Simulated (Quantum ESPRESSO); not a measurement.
# BP (F-43m): phonons by level of theory, part 4 of 6

Aim: how far do the phonons of BP (F-43m) hang on the functional and the potentials?

Quantum ESPRESSO 7.5; DFT LDA, scalar-relativistic, plane waves, PseudoDojo norm-conserving pseudopotentials.

So far, mean static dielectric tensor (ions relaxed, fixed cell): step 6 (modes with the sum rule) 9.33; step 11 (PBE PseudoDojo norm-conserving, cell volume +4.1 %) 9.25.

**15. Hessian of the dispersion term, PBE+D3(BJ), GBRV ultrasoft**

Level of this step: DFT PBE+D3(BJ), scalar-relativistic, plane waves, GBRV ultrasoft pseudopotentials (Quantum ESPRESSO).

The dispersion term is no part of the electronic response, so its second derivatives are made apart and read by ph.x.

d3hess.in

```
 &input
    prefix='x',
    outdir='./tmp',
    step=0.001,
 /
```

Run with:

```bash
$ d3hess.x -in d3hess.in > d3hess.out
```

What it wrote:

```text
[banner, memory and clock lines left out]
Program d3hess v.7.5

     ./tmp/x.save/

     IMPORTANT: XC functional enforced from input :
     Exchange-correlation= PBE
                           (   1   4   3   4   0   0   0)
     Any further DFT definition will be discarded
     Please, verify this is what you really want

     G-vector sticks info

     Differentiation step:           0.001000000000
     DFT-D3 version:    4
     DFT-D3 threebody: F
     Using a general (and memory consuming) algorithm for any q

 |G(force)| =   1.0082929987965150E-002  supercell gradient
 |G(force)| =   9.7541512009452336E-009  supercell gradient for atoms in the unit cell
 |G(force)| =   9.7541512009452336E-009  unit cell gradient

     Number of images for CN:    9   9   9

     Number of images for VdW:   20  20  20

     DFT-D3 dispersion forces in the unit cell:
     atom    1 type  1   force =    -0.00000000    0.00000000    0.00000000
     atom    2 type  2   force =     0.00000000   -0.00000000   -0.00000000

     Number of cells replicated along each semiaxis:   20  20  20

     Number of cells used for Hessian allocations:   20  20  20
     Number of cells in the supercell (Hessian):     68921
     Number of atoms in the supercell (Hessian):    137842
     Hessian allocation dimensions:   2481156

     Three body terms in DFT-D3 disabled for Hessian calculation
     Displacement step:    1   1  -1

 |G(force)| =   1.2106269241702213E-002  supercell gradient
 |G(force)| =   4.6885118564249188E-008  supercell gradient for atoms in the unit cell
 |G(force)| =   4.6885118564249188E-008  unit cell gradient
     Displacement step:    1   1   1

 |G(force)| =   1.2106258322602242E-002  supercell gradient
 |G(force)| =   3.4005724182617833E-008  supercell gradient for atoms in the unit cell
 |G(force)| =   3.4005724182617833E-008  unit cell gradient
 |H(unit cell)| =   7.4388163631574354E-008
     Displacement step:    1   2  -1

 |G(force)| =   1.2106258322602087E-002  supercell gradient
 |G(force)| =   3.4005724185260742E-008  supercell gradient for atoms in the unit cell
 |G(force)| =   3.4005724185260742E-008  unit cell gradient
     Displacement step:    1   2   1

 |G(force)| =   1.2106269241702069E-002  supercell gradient
 |G(force)| =   4.6885118565004517E-008  supercell gradient for atoms in the unit cell
 |G(force)| =   4.6885118565004517E-008  unit cell gradient
 |H(unit cell)| =   7.4388163632836288E-008
     Displacement step:    1   3  -1

 |G(force)| =   1.2106258322602108E-002  supercell gradient
 |G(force)| =   3.4005724185799825E-008  supercell gradient for atoms in the unit cell
 |G(force)| =   3.4005724185799825E-008  unit cell gradient
     Displacement step:    1   3   1

 |G(force)| =   1.2106269241702236E-002  supercell gradient
 |G(force)| =   4.6885118564550137E-008  supercell gradient for atoms in the unit cell
 |G(force)| =   4.6885118564550137E-008  unit cell gradient
 |H(unit cell)| =   7.4388163634757372E-008
     Displacement step:    2   1  -1

 |G(force)| =   1.0082363141331879E-002  supercell gradient
 |G(force)| =   1.0239104374320897E-007  supercell gradient for atoms in the unit cell
 |G(force)| =   1.0239104374320897E-007  unit cell gradient
     Displacement step:    2   1   1

 |G(force)| =   1.0083687774616759E-002  supercell gradient
 |G(force)| =   1.0878427521091700E-007  supercell gradient for atoms in the unit cell
 |G(force)| =   1.0878427521091700E-007  unit cell gradient
 |H(unit cell)| =   2.0467264250831415E-007
     Displacement step:    2   2  -1

 |G(force)| =   1.0083687774617035E-002  supercell gradient
 |G(force)| =   1.0878427521029928E-007  supercell gradient for atoms in the unit cell
 |G(force)| =   1.0878427521029928E-007  unit cell gradient
     Displacement step:    2   2   1

 |G(force)| =   1.0082363141332311E-002  supercell gradient
 |G(force)| =   1.0239104374452926E-007  supercell gradient for atoms in the unit cell
 |G(force)| =   1.0239104374452926E-007  unit cell gradient
 |H(unit cell)| =   2.0467264250588759E-007
     Displacement step:    2   3  -1

 |G(force)| =   1.0083687774616761E-002  supercell gradient
 |G(force)| =   1.0878427520777029E-007  supercell gradient for atoms in the unit cell
 |G(force)| =   1.0878427520777029E-007  unit cell gradient
     Displacement step:    2   3   1

 |G(force)| =   1.0082363141331872E-002  supercell gradient
 |G(force)| =   1.0239104374978857E-007  supercell gradient for atoms in the unit cell
 |G(force)| =   1.0239104374978857E-007  unit cell gradient
 |H(unit cell)| =   2.0467264251437888E-007

     Writing Hessian on file: ./tmp/x.hess
```

Run time: 3.8 s. Hardware: 1 thread of Arm Neoverse N1, shared host.

**16. Zone-centre response, PBE+D3(BJ), GBRV ultrasoft**

It starts from a fresh copy of the ground state of step 14.

ph.in

```
phonons
 &inputph
    prefix='x',
    outdir='./tmp',
    fildyn='g.dyn',
    tr2_ph=1.0d-18,
    epsil=.true.,
 /
0.000000000000 0.000000000000 0.000000000000
```

Run with:

```bash
$ OMP_NUM_THREADS=1 mpirun -n 4 ph.x -nk 4 -in ph.in > ph.out
```

What it wrote:

```text
[banners, grids, parts of the stress and lines that vanish by symmetry left out]
[banner, memory and clock lines left out]
Program PHONON v.7.5

[...]
Exchange-correlation= PBE
                           (   1   4   3   4   0   0   0)
[...]
kinetic-energy cut-off    =      40.0000  Ry
     charge density cut-off    =     240.0000  Ry
     convergence threshold     =      1.0E-18
[...]
Exchange-correlation= PBE
                           (   1   4   3   4   0   0   0)
[...]
q = (   0.0000000   0.0000000   0.0000000 )
     25 Sym.Ops. (with q -> -q+G )
     G cutoff =  220.3274  (   9721 G-vectors)     FFT grid: ( 30, 30, 30)
     G cutoff =  146.8849  (   5209 G-vectors)  smooth grid: ( 25, 25, 25)
     number of k points=    72
[...]
Mode symmetry, T_d (-43m)  point group:
[...]
Dielectric constant
[...]
End of electric fields calculation
          Dielectric constant in cartesian axis
[...]
Ey  (        0.00000       -0.58029        0.00000 )
      Ez  (        0.00000       -0.00000       -0.58029 )
           atom    2  P     Mean Z*:        0.57813
      Ex  (        0.57813       -0.00000       -0.00000 )
      Ey  (       -0.00000        0.57813       -0.00000 )
      Ez  (       -0.00000       -0.00000        0.57813 )
          Effective charges Sum: Mean:       -0.00217
[...]
Effective charges (d Force / dE) in cartesian axis with asr applied:
           atom    1  B     Mean Z*:       -0.57921
[...]
atom    2  P     Mean Z*:        0.57921
[...]
q = (    0.000000000   0.000000000   0.000000000 )
[...]
freq (    1) =       0.616437 [THz] =      20.562111 [cm-1]
     freq (    2) =       0.616437 [THz] =      20.562111 [cm-1]
     freq (    3) =       0.616437 [THz] =      20.562111 [cm-1]
     freq (    4) =      24.657475 [THz] =     822.484833 [cm-1]
     freq (    5) =      24.657475 [THz] =     822.484833 [cm-1]
     freq (    6) =      24.657475 [THz] =     822.484833 [cm-1]
[...]
Mode symmetry, T_d (-43m)  point group:
     freq (   1-   3) =         20.6  [cm-1]   --> T_2  G_15 P_4   I+R
     freq (   4-   6) =        822.5  [cm-1]   --> T_2  G_15 P_4   I+R
```

Wall time 48 s (4 MPI ranks).

Read from the output:

| Quantity | Value |
| --- | --- |
| miss of the charge sum rule | 0.002160 e |
| largest acoustic frequency at the zone centre before the sum rule | 20.56 cm⁻¹ |
| highest optical zone-centre mode (no LO-TO term) | 822.5 cm⁻¹ |
| lowest optical zone-centre mode | 822.5 cm⁻¹ |
| mean high-frequency dielectric constant | 9.165 |
| largest Born charge in size (third of the trace) | 0.5803 e |

Born charge (rows field, columns displacement), before the sum rule (e), principal values of the symmetric part by kind of site:

| atom | atoms with these values | low | middle | high | mean |
| --- | --- | --- | --- | --- | --- |
| B1 | 1 | -0.5803 | -0.5803 | -0.5803 | -0.5803 |
| P2 | 1 | 0.5781 | 0.5781 | 0.5781 | 0.5781 |

In full for B1:

```
-0.5803  0.0000  0.0000
 0.0000 -0.5803  0.0000
 0.0000  0.0000 -0.5803
```

The acoustic modes at Γ come out as far as 20.6 cm⁻¹ from zero, where they should vanish, a sizeable error of basis and grid; the Born charges miss their sum rule by 0.0022 e, which is good.

**17. Modes with the sum rule, PBE+D3(BJ), GBRV ultrasoft**

dynmat.in

```
 &input
    fildyn='g.dyn',
    asr='simple',
    fileig='dynmat.eig',
    lperm=.true.,
 /
```

Run with:

```bash
$ dynmat.x -in dynmat.in > dynmat.out
```

What it wrote:

```text
[banners, grids, parts of the stress and lines that vanish by symmetry left out]
[banner, memory and clock lines left out]
Program DYNMAT v.7.5

     Reading Dynamical Matrix from file g.dyn
     ...Force constants read
     ...epsilon and Z* read
     A direction for q was not specified:TO-LO splitting will be absent

     Polarizability (A^3 units)
     multiply by 0.268689 for Clausius-Mossotti correction
        14.855155    0.000000   -0.000000
        -0.000000   14.855155   -0.000000
[...]
IR activities are in (D/A)^2/amu units

# mode   [cm-1]    [THz]      IR
    1      0.00    0.0000    0.0000
    2      0.00    0.0000    0.0000
    3      0.00    0.0000    0.0000
    4    821.79   24.6365    0.9659
    5    821.79   24.6365    0.9659
    6    821.79   24.6365    0.9659

Electronic dielectric permittivity tensor (relative, adimensional)
[...]
... with zone-center polar mode contributions
[...]
0.000000    9.298747    0.000000
         0.000000    0.000000    9.298747
```

It took 0.48 s on 1 thread.

Numbers from this step:

- highest optical zone-centre mode (no LO-TO term): 821.8 cm⁻¹
- lowest optical zone-centre mode: 821.8 cm⁻¹
- mean static dielectric constant: 9.299

Unit eigenvectors of the mass-weighted matrix after the sum rule; no LO-TO term. Modes at Γ, with each element's share of the kinetic energy:

| mode | frequency (cm⁻¹) | symmetry | B % | P % |
| --- | --- | --- | --- | --- |
| 1 | 0.0 | acoustic | 26 | 74 |
| 2 | 0.0 | acoustic | 26 | 74 |
| 3 | 0.0 | acoustic | 26 | 74 |
| 4 | 821.8 | T2 | 74 | 26 |
| 5 | 821.8 | T2 | 74 | 26 |
| 6 | 821.8 | T2 | 74 | 26 |

With PBE+D3(BJ) and GBRV ultrasoft the highest optical mode lies at 822 cm⁻¹, +0.1 % from the first level, in a cell 1.2 % larger.

**18. A frozen mode, PBE+D3(BJ), GBRV ultrasoft**

The atoms are moved along one mode, by 0.015 Å at most in any Cartesian component, and the restoring forces give its frequency without the response code: a check of the response kernel of this functional.

frozen.in

```
 &control
    calculation='scf',
    prefix='x',
    outdir='./tmp',
    pseudo_dir='./pseudo',
    tprnfor=.true.,
 /
 &system
    ibrav=0,
    nat=2,
    ntyp=2,
    ecutwfc=40.0,
    ecutrho=240.0,
    occupations='fixed',
    nbnd=6,
    vdw_corr='grimme-d3',
    dftd3_version=4,
    dftd3_threebody=.false.,
 /
 &electrons
    conv_thr=1.0d-11,
    mixing_beta=0.7,
    electron_maxstep=100,
 /
ATOMIC_SPECIES
 B      10.8100  B.upf
 P      30.9738  P.upf
CELL_PARAMETERS angstrom
    -2.252654769    0.000000000    2.252654769
     0.000000000    2.252654769    2.252654769
    -2.252654769    2.252654769    0.000000000
ATOMIC_POSITIONS crystal
 B     -0.003329405   0.003329405  -0.003329405
 P      0.251161864   0.248838136   0.251161864
K_POINTS automatic
 12 12 12 0 0 0
```

Run with:

```bash
$ OMP_NUM_THREADS=1 mpirun -n 4 pw.x -nk 4 -in frozen.in > frozen.out
```

What it wrote:

```text
[banners, grids, parts of the stress and lines that vanish by symmetry left out]
[banner, memory and clock lines left out]
Program PWSCF v.7.5

[...]
kinetic-energy cutoff     =      40.0000  Ry
     charge density cutoff     =     240.0000  Ry
     scf convergence threshold =      1.0E-11
[...]
Exchange-correlation=  SLA  PW   PBX  PBC
                           (   1   4   3   4   0   0   0)
[...]
4 Sym. Ops. (no inversion) found
[...]
number of k points=   280
[...]
c_bands:  1 eigenvalues not converged
[...]
End of self-consistent calculation
[...]
highest occupied, lowest unoccupied level (ev):     9.6701   10.7242
!    total energy              =     -22.02111698 Ry
[...]
convergence has been achieved in   9 iterations
[...]
atom    1 type  1   force =    -0.01567091    0.00000000   -0.00000000
     atom    2 type  2   force =     0.01567091   -0.00000000    0.00000000
     Total force =     0.022162     Total SCF correction =     0.000000

     XML data file, charge density, pseudopotentials, collected wavefunctions
```

Elapsed: 9.7 s, on 4 MPI ranks.

Numbers from this step:

| Property | Result |
| --- | --- |
| gap on the k-mesh | 1.054 eV |
| frequency from the forces | 822 cm⁻¹ |
| frequency from linear response | 821.8 cm⁻¹ |

The forces give 822.0 cm⁻¹ against 821.8 cm⁻¹ from linear response after the sum rule and 822.5 cm⁻¹ before it.

**19. Relaxation, Wu-Cohen GGA, GBRV ultrasoft**

The potential files stay those of the level before; they were made for another functional, which input_dft overrides.

This step: DFT Wu-Cohen GGA, scalar-relativistic, plane waves, GBRV ultrasoft pseudopotentials (Quantum ESPRESSO 7.5).

relax.in

```
 &control
    calculation='vc-relax',
    prefix='x',
    outdir='./tmp',
    pseudo_dir='./pseudo',
    tprnfor=.true.,
    tstress=.true.,
    forc_conv_thr=2.0d-05,
    etot_conv_thr=1.0d-07,
    nstep=40,
 /
 &system
    ibrav=0,
    nat=2,
    ntyp=2,
    ecutwfc=48,
    ecutrho=288.0,
    input_dft='wc',
    occupations='fixed',
    nbnd=6,
 /
 &electrons
    conv_thr=1.0d-11,
    mixing_beta=0.7,
    electron_maxstep=100,
 /
 &ions
 /
 &cell
    press_conv_thr=0.2,
 /
ATOMIC_SPECIES
 B      10.8100  B.upf
 P      30.9738  P.upf
CELL_PARAMETERS angstrom
    -2.243535134    0.000000000    2.243535134
     0.000000000    2.243535134    2.243535134
    -2.243535134    2.243535134    0.000000000
ATOMIC_POSITIONS crystal
 B      0.000000000   0.000000000   0.000000000
 P      0.250000000   0.250000000   0.250000000
K_POINTS automatic
 12 12 12 0 0 0
```

Run with:

```bash
$ OMP_NUM_THREADS=1 mpirun -n 4 pw.x -nk 4 -in relax.in > relax.out
```

What it wrote:

```text
[banners, grids, parts of the stress and lines that vanish by symmetry left out]
[banner, memory and clock lines left out]
Program PWSCF v.7.5

[...]
Exchange-correlation= WC
                           (   1   4  11   4   0   0   0)
[...]
kinetic-energy cutoff     =      48.0000  Ry
     charge density cutoff     =     288.0000  Ry
     scf convergence threshold =      1.0E-11
[...]
energy convergence thresh.=      1.0E-07
     force convergence thresh. =      2.0E-05
     press convergence thresh. =      2.0E-01
     Exchange-correlation= WC
                           (   1   4  11   4   0   0   0)
[...]
24 Sym. Ops. (no inversion) found
[...]
number of k points=    72
[...]
End of self-consistent calculation
[...]
highest occupied, lowest unoccupied level (ev):     9.6322   10.7289
!    total energy              =     -21.92752723 Ry
[...]
press convergence thresh. =      2.0E-01
     Exchange-correlation= WC
                           (   1   4  11   4   0   0   0)
[...]
24 Sym. Ops. (no inversion) found
[...]
number of k points=    72
[...]
c_bands:  1 eigenvalues not converged
     c_bands:  1 eigenvalues not converged
     c_bands:  1 eigenvalues not converged
     c_bands:  1 eigenvalues not converged
     c_bands:  1 eigenvalues not converged
[...]
End of self-consistent calculation
[...]
highest occupied, lowest unoccupied level (ev):     9.3109   10.4389
!    total energy              =     -21.92803232 Ry
[...]
convergence has been achieved in  12 iterations
[...]
atom    1 type  1   force =    -0.00000000   -0.00000000    0.00000000
     atom    2 type  2   force =    -0.00000000   -0.00000000    0.00000000
     Total force =     0.000000     Total SCF correction =     0.000000
[...]
total   stress  (Ry/bohr**3)                   (kbar)     P=       -0.04
[...]
XML data file, charge density, pseudopotentials, collected wavefunctions
```

The job ended after 28 s (4 MPI ranks).

Relaxation path:

| step | energy less that of the first step (eV) | largest force (eV/Å) | pressure (GPa) | volume (Å³) |
| --- | --- | --- | --- | --- |
| 1 | 0.0000 | 0.0000 | 4.12 | 22.59 |
| 2 | -0.0067 | 0.0000 | 0.41 | 23.06 |
| 3 | -0.0067 | 0.0000 | 0.01 | 23.12 |
| 4 | -0.0067 | 0.0000 | 0.00 | 23.12 |
| 5 | -0.0069 | 0.0000 | 0.00 | 23.12 |

| conventional cell, symmetrised | before | after | change |
| --- | --- | --- | --- |
| a (Å) | 4.487 | 4.522 | +0.8 % |
| b (Å) | 4.487 | 4.522 | +0.8 % |
| c (Å) | 4.487 | 4.522 | +0.8 % |
| volume (Å³/atom) | 11.29 | 11.56 | +2.4 % |

Final coordinates:

```
CELL_PARAMETERS angstrom
-2.26103 0.00000 2.26103
0.00000 2.26103 2.26103
-2.26103 2.26103 0.00000
ATOMIC_POSITIONS crystal
B 0.00000 0.00000 0.00000
P 0.25000 0.25000 0.25000
```

This step gave:

- volume per atom: 11.56 Å³
- pressure: -0.004 GPa
- gap on the k-mesh: 1.128 eV

The volume changes by +2.4 % from the cell with which this run began.

**20. Ground state, Wu-Cohen GGA, GBRV ultrasoft**

scf.in

```
 &control
    calculation='scf',
    prefix='x',
    outdir='./tmp',
    pseudo_dir='./pseudo',
    tprnfor=.true.,
    tstress=.true.,
 /
 &system
    ibrav=0,
    nat=2,
    ntyp=2,
    ecutwfc=40.0,
    ecutrho=240.0,
    input_dft='wc',
    occupations='fixed',
    nbnd=6,
 /
 &electrons
    conv_thr=1.0d-12,
    mixing_beta=0.7,
    electron_maxstep=100,
 /
ATOMIC_SPECIES
 B      10.8100  B.upf
 P      30.9738  P.upf
CELL_PARAMETERS angstrom
    -2.261032211    0.000000000    2.261032211
     0.000000000    2.261032211    2.261032211
    -2.261032211    2.261032211    0.000000000
ATOMIC_POSITIONS crystal
 B      0.000000000   0.000000000   0.000000000
 P      0.250000000   0.250000000   0.250000000
K_POINTS automatic
 12 12 12 0 0 0
```

Run with:

```bash
$ OMP_NUM_THREADS=1 mpirun -n 4 pw.x -nk 4 -in scf.in > scf.out
```

What it wrote:

```text
[banners, grids, parts of the stress and lines that vanish by symmetry left out]
[banner, memory and clock lines left out]
Program PWSCF v.7.5

[...]
Exchange-correlation= WC
                           (   1   4  11   4   0   0   0)
[...]
kinetic-energy cutoff     =      40.0000  Ry
     charge density cutoff     =     240.0000  Ry
     scf convergence threshold =      1.0E-12
[...]
Exchange-correlation= WC
                           (   1   4  11   4   0   0   0)
[...]
24 Sym. Ops. (no inversion) found
[...]
number of k points=    72
[...]
End of self-consistent calculation
[...]
highest occupied, lowest unoccupied level (ev):     9.3113   10.4392
!    total energy              =     -21.92795443 Ry
[...]
convergence has been achieved in  18 iterations
[...]
atom    1 type  1   force =     0.00000000   -0.00000000   -0.00000000
     atom    2 type  2   force =     0.00000000   -0.00000000    0.00000000
     Total force =     0.000000     Total SCF correction =     0.000000
[...]
total   stress  (Ry/bohr**3)                   (kbar)     P=        0.22
[...]
XML data file, charge density, pseudopotentials, collected wavefunctions
```

Elapsed: 5.8 s, on 4 MPI ranks.

This step gave:

```
pressure : 0.02200 GPa
```

(Continued in part 5 of 6.)

[Host names and launcher messages were left out of these logs when they were recorded.]

[Logs are printed without paths, hosts, clocks, repeated set-up lines and the standing remarks that a program may print on its own settings, such as how far it seeks lower states.]

[Hosts, paths, dates, database ids (printed as entryN), source tags and the programs' standing remarks are cut or masked in the printed files.]
